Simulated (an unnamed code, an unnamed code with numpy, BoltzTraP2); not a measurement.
# TiO2: band edges, effective masses and transport, part 2 of 3

Aim: where do the bands of TiO2 have their extrema, how heavy are electrons and holes, and what Seebeck coefficient follows?

unnamed code; DFT PBEsol, scalar-relativistic, plane waves, PAW.

So far, gap on the ground-state mesh (eV): step 2 (a first look on a coarse mesh) 1.86; step 3 (the cell as tabulated) 1.85; step 4 (bands over the whole zone) 1.85.

## (5) Effective masses

The curvature is taken from levels at small steps around each extremum, in 13 directions and at two step lengths.

input.yaml

```yaml
crystal:
  lattice:
    - [4.5922, 0.0, 0.0]
    - [0.0, 4.5922, 0.0]
    - [0.0, 0.0, 2.9574]
  atoms:
    - { symbol: Ti, position: [0.0, 0.0, 0.0] }
    - { symbol: Ti, position: [0.5, 0.5, 0.5] }
    - { symbol: O, position: [0.304718108, 0.304718108, 0.0] }
    - { symbol: O, position: [0.195281892, 0.804718108, 0.5] }
    - { symbol: O, position: [0.695281892, 0.695281892, 0.0] }
    - { symbol: O, position: [0.804718108, 0.195281892, 0.5] }
kpoints:
  mp_grid: { grid: [6, 6, 10] }
hamiltonian:
  xc: pbesol
scf:
  occupations: { method: gaussian, width: 0.01 }
  n_extra_bands: 12
output:
  eigenvalues: true
  eigenstates:
    kpoints:
      - [0.0, 0.0, 0.0]
      - [0.005846971, 0.0, 0.0]
      - [0.0, 0.005846971, 0.0]
      - [0.0, 0.0, 0.003765479]
      - [0.004134433, 0.004134433, 0.0]
      - [0.004134433, -0.004134433, 0.0]
      - [0.004134433, 0.0, 0.002662595]
      - [0.004134433, 0.0, -0.002662595]
      [... 204 more points cut here ...]
checkpoint:
  read: start.run
  write: ck
  compress: false
  write_wavefunctions: false
  write_every: 100000
```

Launch:

```console
$ dft run input.yaml --threads 4 --pin off --max-ram 16384MiB --backend cpu --events-out ev --progress --plain --runs-dir out
```

Numbers of over 12 decimals in the logs are rounded to 6 here.

What it wrote:

```text
[...]
Crystal: 6 atoms, lattice volume = 62.367 Å³
Basis set: ecut = 420 eV, 1217 PW (Γ)
Bands: 36, of which v1, the nominal top of the filled ones, is band 24 counted from 1 (23 counted from 0)
Symmetry: 16 space group operations
[...]
k-points: 60 of 360
[...]
SCF iter   2: F=-7199.603392 eV  HF=-7199.603392 eV  |F-HF|=1.99e-10  |Δ(HF+E_count)|=   9.20e-7  Δρ=1.02e-6  dr2=4.00e-10  ethr=1.81e-12  ⟨swp⟩=5.3  Hψ=6226  notcnv=0
SCF 1 converged in 2 iterations: F = -7199.603392 eV  dr2 = 4.00e-10
[...]
SCF converged after 2 iterations
Free energy (F): -7199.603392 eV
[...]
Internal energy: -7199.603392 eV  (E = F + TS)
E sigma→0 (E₀):  -7199.603392 eV
Fermi energy:    9.962126 eV
[...]
--- Band table (eV; the first three rows and the last of 60) ---
  k-point 0: bands = [... 20 lower, 8.3323, 8.5865, 8.5865, 9.0352, 10.8891, 11.1785, 11.4344, 11.5267, ... 8 higher]
  k-point 1: bands = [... 20 lower, 7.8993, 8.3793, 8.3793, 8.9869, 11.1495, 11.2813, 11.3645, 11.6612, ... 8 higher]
  k-point 2: bands = [... 20 lower, 7.0648, 7.8580, 7.8580, 8.7695, 11.2571, 11.4762, 11.6313, 11.9854, ... 8 higher]
  k-point 59: bands = [... 20 lower, 7.7331, 7.7331, 8.3592, 8.3592, 11.6239, 11.6239, 12.2459, 12.2459, ... 8 higher]
```

Elapsed: 5.1 s, on 4 threads of Arm Neoverse V1, shared host; peak memory 0.47 GiB.

Numbers from this step:

| Quantity | Value |
| --- | --- |
| gap | 1.854 eV |
| least direct gap at the extrema | 1.854 eV |

Principal masses from central differences at 0.008 and 0.03 1/Å; none where several bands meet, where no mass tensor could be fitted or where the gap at the point is too small for a parabola. Band extrema:

| band | point | k1 | k2 | k3 | valleys in the zone | degeneracy | E - E_VBM (eV) | direct gap there (eV) | m1 (m_e) | m2 (m_e) | m3 (m_e) | DOS mass of one valley (m_e) | conductivity mass (m_e) | non-parabolicity (1/eV) |
| --- | --- | --- | --- | --- | --- | --- | --- | --- | --- | --- | --- | --- | --- | --- |
| conduction | Γ | 0 | 0 | 0 | 1 | 1 | 1.854 | 1.854 | 0.549 | 1.14 | 1.14 | 0.891 | 0.837 | - |
| conduction | R | 0 | -0.5 | -0.5 | 2 | 2 | 1.885 | 2.934 | - | - | - | - | - | - |
| conduction | M | -0.5 | -0.5 | 0 | 1 | 2 | 1.894 | 2.962 | - | - | - | - | - | - |
| valence | Γ | 0 | 0 | 0 | 1 | 1 | 0 | 1.854 | 2.5 | 2.5 | 4.27 | 2.99 | 2.9 | - |

Cartesian directions of the cell. Directional masses, by row:

| band | point | branch from the edge | offset from the edge (eV) | m along 100 (m_e) | m along 010 (m_e) | m along 001 (m_e) | m along 110 (m_e) | m along 101 (m_e) | m along 011 (m_e) | m along 111 (m_e) |
| --- | --- | --- | --- | --- | --- | --- | --- | --- | --- | --- |
| conduction | Γ | 1 | 0 | 1.12 | 1.12 | 0.549 | 1.15 | 0.739 | 0.739 | 0.839 |
| conduction | R | 1 | 0 | 1.54 | 0.565 | 1.01 | 1.68 | 1.22 | 2.38 | 2.65 |
| conduction | R | 2 | 0 | 1.54 | 0.565 | 1.01 | 0.548 | 1.22 | 0.427 | 0.527 |
| conduction | M | 1 | 0 | 0.822 | 0.822 | 0.755 | 15.2 | 0.787 | 0.787 | 2.06 |
| conduction | M | 2 | 0 | 0.822 | 0.822 | 0.755 | 0.425 | 0.787 | 0.787 | 0.499 |
| valence | Γ | 1 | 0 | 2.48 | 2.48 | 4.22 | 2.5 | 3.15 | 3.15 | 2.93 |

Band alignment, in eV, zero at the valence-band maximum:

|  | energy (eV) |
| --- | --- |
| conduction Γ | 1.85 |
| conduction R | 1.89 |
| conduction R | 1.89 |
| conduction M | 1.89 |
| conduction M | 1.89 |
| valence Γ | 0.00 |

The refined gap is 1.854 eV, within a few meV of the value on the ground-state mesh.

## (6) Transport from the interpolated bands

Boltzmann transport with one relaxation time: doping only moves the chemical potential, and τ drops out of the Seebeck and Hall coefficients.

This step: DFT PBEsol, scalar-relativistic, plane waves, PAW (unnamed code with numpy post-processing).

Numbers from this step:

| Item | Value |
| --- | --- |
| hole density-of-states mass at 300 K | 2.46 m_e, all valleys |
| electron density-of-states mass at 300 K | 2.73 m_e, all valleys; rough where light |
| gap used | 1.854 eV |

Rigid bands, constant relaxation time; rows that the mesh does not resolve are left out; y agrees with x. Transport, by row, the first 40 of 48 rows:

| T (K) | doping (cm^-3, + holes) | mu - E_VBM (eV) | S x (uV/K) | S z (uV/K) | sigma/tau x (1/(Ω m s)) | sigma/tau z (1/(Ω m s)) | kappa_e/tau x (W/(m K s)) | kappa_e/tau z (W/(m K s)) | S² sigma/tau x (W/(m K² s)) | S² sigma/tau z (W/(m K² s)) | R_H, B along z (cm³/C) | Lorenz number (1e-8 V²/K²) | conductivity mass (m_e) | minority/majority carriers | mean S with tau ~ 1/DOS (uV/K) |
| --- | --- | --- | --- | --- | --- | --- | --- | --- | --- | --- | --- | --- | --- | --- | --- |
| 300 | -1.00e21 | 1.931 | -158.1 | -152.8 | 2.69e19 | 2.82e19 | 1.51e14 | 1.63e14 | 6.71e11 | 6.57e11 | -0.00177 | 1.9 | 1.03 | 3.40e-34 | -99 |
| 300 | -3.00e20 | 1.887 | -248.1 | -238.3 | 8.19e18 | 8.90e18 | 4.70e13 | 5.25e13 | 5.04e11 | 5.06e11 | -0.0076 | 1.93 | 1 | 6.50e-33 | -139 |
| 300 | -1.00e20 | 1.853 | -335.7 | -322.3 | 2.73e18 | 3.04e18 | 1.62e13 | 1.87e13 | 3.08e11 | 3.16e11 | -0.0253 | 2.01 | 0.994 | 7.10e-32 | -193 |
| 300 | -3.00e19 | 1.82 | -435.8 | -420.1 | 8.17e17 | 9.24e17 | 5.00e12 | 5.87e12 | 1.55e11 | 1.63e11 | -0.0884 | 2.07 | 0.991 | 8.50e-31 | -276.6 |
| 300 | -1.00e19 | 1.791 | -529.2 | -512.7 | 2.72e17 | 3.09e17 | 1.68e12 | 1.99e12 | 7.62e10 | 8.13e10 | -0.269 | 2.09 | 0.991 | 7.80e-30 | -364.7 |
| 300 | -3.00e18 | 1.76 | -632.5 | -615.7 | 8.16e16 | 9.29e16 | 5.06e11 | 6.00e11 | 3.26e10 | 3.52e10 | -0.901 | 2.1 | 0.99 | 8.70e-29 | -466.1 |
| 300 | -1.00e18 | 1.732 | -727 | -710.1 | 2.72e16 | 3.10e16 | 1.69e11 | 2.00e11 | 1.44e10 | 1.56e10 | -2.71 | 2.1 | 0.99 | 7.90e-28 | -560 |
| 300 | -1.00e17 | 1.672 | -925.4 | -908.4 | 2.72e15 | 3.10e15 | 1.69e10 | 2.01e10 | 2.33e9 | 2.56e9 | -27.1 | 2.1 | 0.99 | 7.90e-26 | -758.1 |
| 300 | 1.00e17 | 0.1777 | 798.5 | 804.7 | 1.48e15 | 9.76e14 | 7.81e9 | 5.42e9 | 9.45e8 | 6.32e8 | 62 | 1.78 | 2.15 | 7.90e-26 | 767.1 |
| 300 | 1.00e18 | 0.1181 | 600.1 | 606.3 | 1.48e16 | 9.76e15 | 7.81e10 | 5.42e10 | 5.34e9 | 3.59e9 | 6.2 | 1.78 | 2.15 | 7.90e-28 | 568.8 |
| 300 | 3.00e18 | 0.0895 | 505.5 | 511.8 | 4.45e16 | 2.93e16 | 2.35e11 | 1.63e11 | 1.14e10 | 7.67e9 | 2.07 | 1.78 | 2.14 | 8.70e-29 | 474.2 |
| 300 | 1.00e19 | 0.0576 | 402.1 | 408.4 | 1.48e17 | 9.79e16 | 7.87e11 | 5.47e11 | 2.40e10 | 1.63e10 | 0.619 | 1.79 | 2.14 | 7.60e-30 | 371 |
| 300 | 3.00e19 | 0.0271 | 308.3 | 314.7 | 4.47e17 | 2.96e17 | 2.40e12 | 1.67e12 | 4.25e10 | 2.93e10 | 0.206 | 1.81 | 2.13 | 7.70e-31 | 277.9 |
| 300 | 1.00e20 | -0.0115 | 208.2 | 214.9 | 1.50e18 | 1.00e18 | 8.40e12 | 5.84e12 | 6.52e10 | 4.64e10 | 0.0619 | 1.88 | 2.11 | 5.20e-32 | 179.6 |
| 300 | 3.00e20 | -0.0612 | 125.5 | 132 | 4.56e18 | 3.14e18 | 2.77e13 | 1.94e13 | 7.18e10 | 5.47e10 | 0.0207 | 2.04 | 2.07 | 2.50e-33 | 100.7 |
| 300 | 1.00e21 | -0.1616 | 60.7 | 63.7 | 1.51e19 | 1.11e19 | 1.03e14 | 7.55e13 | 5.56e10 | 4.52e10 | 0.0061 | 2.27 | 2.05 | 1.60e-35 | 42.2 |
| 600 | -1.00e21 | 1.89 | -228.5 | -228.2 | 2.41e19 | 2.51e19 | 2.29e14 | 2.51e14 | 1.26e12 | 1.31e12 | -0.0014 | 1.61 | 1.15 | 3.30e-17 | -168.3 |
| 600 | -3.00e20 | 1.819 | -328.5 | -326.5 | 7.37e18 | 7.76e18 | 6.92e13 | 7.67e13 | 7.96e11 | 8.27e11 | -0.00525 | 1.59 | 1.13 | 4.40e-16 | -250.6 |
| 600 | -1.00e20 | 1.759 | -421.9 | -419.3 | 2.47e18 | 2.61e18 | 2.32e13 | 2.58e13 | 4.40e11 | 4.59e11 | -0.0164 | 1.59 | 1.12 | 4.20e-15 | -336.2 |
| 600 | -3.00e19 | 1.696 | -525.2 | -522.3 | 7.43e17 | 7.86e17 | 6.96e12 | 7.76e12 | 2.05e11 | 2.14e11 | -0.0553 | 1.59 | 1.12 | 4.70e-14 | -436.3 |
| 600 | -1.00e19 | 1.639 | -619.8 | -616.7 | 2.48e17 | 2.62e17 | 2.32e12 | 2.59e12 | 9.52e10 | 9.97e10 | -0.167 | 1.59 | 1.12 | 4.30e-13 | -529.9 |
| 600 | -3.00e18 | 1.577 | -723.5 | -720.4 | 7.43e16 | 7.87e16 | 6.96e11 | 7.78e11 | 3.89e10 | 4.08e10 | -0.556 | 1.59 | 1.12 | 4.80e-12 | -633.3 |
| 600 | -1.00e18 | 1.52 | -818.1 | -815.1 | 2.48e16 | 2.62e16 | 2.32e11 | 2.59e11 | 1.66e10 | 1.74e10 | -1.67 | 1.59 | 1.12 | 4.30e-11 | -727.8 |
| 600 | -1.00e17 | 1.401 | -1016 | -1014 | 2.48e15 | 2.62e15 | 2.32e10 | 2.59e10 | 2.56e9 | 2.69e9 | -16.7 | 1.59 | 1.12 | 4.30e-9 | -926.2 |
| 600 | 1.00e17 | 0.4044 | 879.4 | 887.1 | 1.50e15 | 1.05e15 | 1.60e10 | 1.15e10 | 1.16e9 | 8.25e8 | 61.5 | 1.79 | 2.09 | 4.30e-9 | 844 |
| 600 | 1.00e18 | 0.2853 | 681 | 688.7 | 1.50e16 | 1.05e16 | 1.60e11 | 1.15e11 | 6.97e9 | 4.97e9 | 6.15 | 1.79 | 2.09 | 4.30e-11 | 645.6 |
| 600 | 3.00e18 | 0.2283 | 586.4 | 594 | 4.51e16 | 3.15e16 | 4.79e11 | 3.47e11 | 1.55e10 | 1.11e10 | 2.05 | 1.79 | 2.09 | 4.70e-12 | 551 |
| 600 | 1.00e19 | 0.1655 | 482.8 | 490.4 | 1.50e17 | 1.05e17 | 1.60e12 | 1.16e12 | 3.50e10 | 2.52e10 | 0.615 | 1.79 | 2.09 | 4.20e-13 | 447.5 |
| 600 | 3.00e19 | 0.1071 | 388.6 | 396.2 | 4.51e17 | 3.16e17 | 4.82e12 | 3.49e12 | 6.81e10 | 4.95e10 | 0.205 | 1.8 | 2.08 | 4.60e-14 | 353.5 |
| 600 | 1.00e20 | 0.0392 | 286.5 | 293.9 | 1.50e18 | 1.06e18 | 1.64e13 | 1.19e13 | 1.24e11 | 9.15e10 | 0.0615 | 1.83 | 2.08 | 3.70e-15 | 251.9 |
| 600 | 3.00e20 | -0.0335 | 197 | 203.7 | 4.51e18 | 3.23e18 | 5.11e13 | 3.73e13 | 1.75e11 | 1.34e11 | 0.0204 | 1.9 | 2.07 | 3.00e-16 | 163.5 |
| 600 | 1.00e21 | -0.1497 | 111.2 | 115.8 | 1.49e19 | 1.10e19 | 1.85e14 | 1.39e14 | 1.84e11 | 1.48e11 | 0.00603 | 2.08 | 2.07 | 9.50e-18 | 79.7 |
| 900 | -1.00e21 | 1.832 | -269.1 | -269.7 | 2.15e19 | 2.26e19 | 2.72e14 | 2.84e14 | 1.56e12 | 1.64e12 | -0.00122 | 1.4 | 1.29 | 2.40e-11 | -220.4 |
| 900 | -3.00e20 | 1.731 | -371.2 | -371.3 | 6.58e18 | 6.92e18 | 8.19e13 | 8.61e13 | 9.07e11 | 9.54e11 | -0.00434 | 1.38 | 1.26 | 3.00e-10 | -315.2 |
| 900 | -1.00e20 | 1.644 | -465.4 | -465.3 | 2.20e18 | 2.32e18 | 2.73e13 | 2.88e13 | 4.78e11 | 5.02e11 | -0.0133 | 1.38 | 1.26 | 2.80e-9 | -406.8 |
| 900 | -3.00e19 | 1.55 | -569 | -568.8 | 6.63e17 | 6.97e17 | 8.20e12 | 8.65e12 | 2.15e11 | 2.26e11 | -0.0446 | 1.38 | 1.25 | 3.10e-8 | -509.4 |
| 900 | -1.00e19 | 1.464 | -663.6 | -663.4 | 2.21e17 | 2.33e17 | 2.73e12 | 2.89e12 | 9.73e10 | 1.02e11 | -0.134 | 1.38 | 1.25 | 2.80e-7 | -603.7 |
| 900 | -3.00e18 | 1.371 | -767.3 | -767.1 | 6.63e16 | 6.98e16 | 8.21e11 | 8.66e11 | 3.90e10 | 4.11e10 | -0.447 | 1.38 | 1.25 | 3.10e-6 | -707.3 |
| 900 | -1.00e18 | 1.286 | -861.9 | -861.7 | 2.21e16 | 2.33e16 | 2.76e11 | 2.90e11 | 1.64e10 | 1.73e10 | -1.34 | 1.39 | 1.25 | 2.80e-5 | -801.8 |
| 900 | -1.00e17 | 1.107 | -1056 | -1057 | 2.22e15 | 2.34e15 | 5.07e10 | 4.59e10 | 2.47e9 | 2.61e9 | -13.3 | 2.42 | 1.25 | 0.0028 | -980.9 |

Mean of the diagonal. Table of Seebeck coefficient by p-type doping:

| p-type doping (cm^-3) | 300 K (μV/K) | 600 K (μV/K) | 900 K (μV/K) |
| --- | --- | --- | --- |
| 1.0e17 | 800 | 882 | 921 |
| 1.0e18 | 602 | 684 | 734 |
| 3.0e18 | 508 | 589 | 640 |
| 1.0e19 | 404 | 485 | 536 |
| 3.0e19 | 310 | 391 | 442 |
| 1.0e20 | 210 | 289 | 339 |
| 3.0e20 | 128 | 199 | 248 |
| 1.0e21 | 61.7 | 113 | 156 |

The density of states has structure finer than the step of the table below, so its rows give means over 0.2 eV, whole bins alone (the curve runs from -1.5 to 3.34 eV). Peaks (eV: height): 2.58: 8.65, 3.02: 9.16, 3.20: 17.8.

The density of states by energy, zero at the valence-band maximum; means over each step:

energy (eV), density of states (states/eV/cell) and a bar:
```
     -1.4        5.0 ################
     -1.2        4.6 ##############
     -1.0        5.2 ################
     -0.8        4.5 ##############
     -0.6        1.9 ######
     -0.4        1.0 ###
     -0.2        0.6 ##
      0.0        0.2 
      0.2        0.0 
      0.4        0.0 
      0.6        0.0 
      0.8        0.0 
      1.0        0.0 
      1.2        0.0 
      1.4        0.0 
      1.6        0.0 
      1.8        0.0 
      2.0        2.7 ########
      2.2        4.2 #############
      2.4        4.7 ##############
      2.6        7.8 ########################
      2.8        6.5 ####################
      3.0        7.3 ######################
      3.2        9.7 ##############################
```

Settings: bands on 12×12×16 points, 1626 star functions (5 a point), sums on 63×63×105; no shift of the gap.

The thermal density-of-states mass of electrons, 2.7 mₑ, differs from 0.89 mₑ from the curvature and the valley count: further valleys within a few kT add their states.

## (7) BoltzTraP2

A public code on the same bands checks the own sums.

This step: DFT PBEsol, scalar-relativistic, plane waves, PAW; rigid bands, constant relaxation time (BoltzTraP2 26.3.1).

Launch:

```console
$ btp2 -vv -n 4 interpolate -m 3 -e -0.1 -E 0.1 boltztrap.boltztrap
$ btp2 -vv -n 4 integrate interpolation.bt2 200:900:200
```

What it wrote:

```text
[... loader messages cut ...]
INFO    │ successfully loaded a VASP calculation
INFO    │ Fermi energy: 0.366101
INFO    │ Number of independent second-order linear response tensors: 2
INFO    │ Nvalence (before BANDANA) = 48.0
INFO    │ BANDANA output
INFO    │ 20 0.235315 0.306205 True
INFO    │ 21 0.243110 0.315550 True
INFO    │ 22 0.268962 0.315550 True
INFO    │ 23 0.271717 0.332038 True
INFO    │ 24 0.400165 0.441526 True
INFO    │ 25 0.401311 0.442907 True
INFO    │ 26 0.416489 0.452346 True
INFO    │ 27 0.423599 0.461909 True
INFO    │ 28 0.423599 0.476608 True
INFO    │ 29 0.443547 0.498913 True
INFO    │ Nvalence (after BANDANA chops off low and high lying bands) = 8.0
INFO    │ there are 252 irreducible k points in the input
INFO    │ 756 irreducible k points have been requested
INFO    │ 16 unique rotations
INFO    │ 12096 total k points in the sphere
INFO    │ 959 irreducible k points have been generated
INFO    │ the interpolation took 0.159 s
INFO    │ about to save the results to <dir>
INFO    │ saving the results took 0.0531 s
INFO    │ successfully loaded a BT2 calculation
INFO    │ Fermi energy: 0.366101
INFO    │ sucessfully loaded interpolation.bt2
INFO    │ rebuilding the bands took 0.152 s
INFO    │ computing the DOS took 0.11 s
INFO    │ smoothing the DOS took 0.000927 s
INFO    │ Temperatures: [200. 400. 600. 800.]
INFO    │ Fermi level from DFT: 0.366101
INFO    │ Refined Fermi level: 0.366128
INFO    │ Intrinsic chemical potential for each T: [0.36612777 0.36612777 0.36612777 0.36612777]
INFO    │ Chemical potentials: [0.25851743 0.25883393 0.25915043 0.25946693 0.25978343 0.26009993
INFO    │  ...
INFO    │ computing the FD moments took 0.321 s
INFO    │ trace output file: interpolation.trace
INFO    │ conductivity/seebeck output file: interpolation.condtens
INFO    │ Hall coefficient output file: interpolation.halltens
INFO    │ JSON output file: interpolation.btj
```

The job ended after 4.6 s (4 threads; peak memory 0.5 GiB).

(Continued in part 3 of 3.)

[Launcher and loader lines and one remark on files are left out of these logs.]

[Logs are printed without paths, hosts, clocks, repeated set-up lines and the standing remarks that a program may print on its own settings, such as how far it seeks lower states.]

[Hosts, paths, dates, database ids (printed as entryN), source tags and the programs' standing remarks are cut or masked in the printed files.]
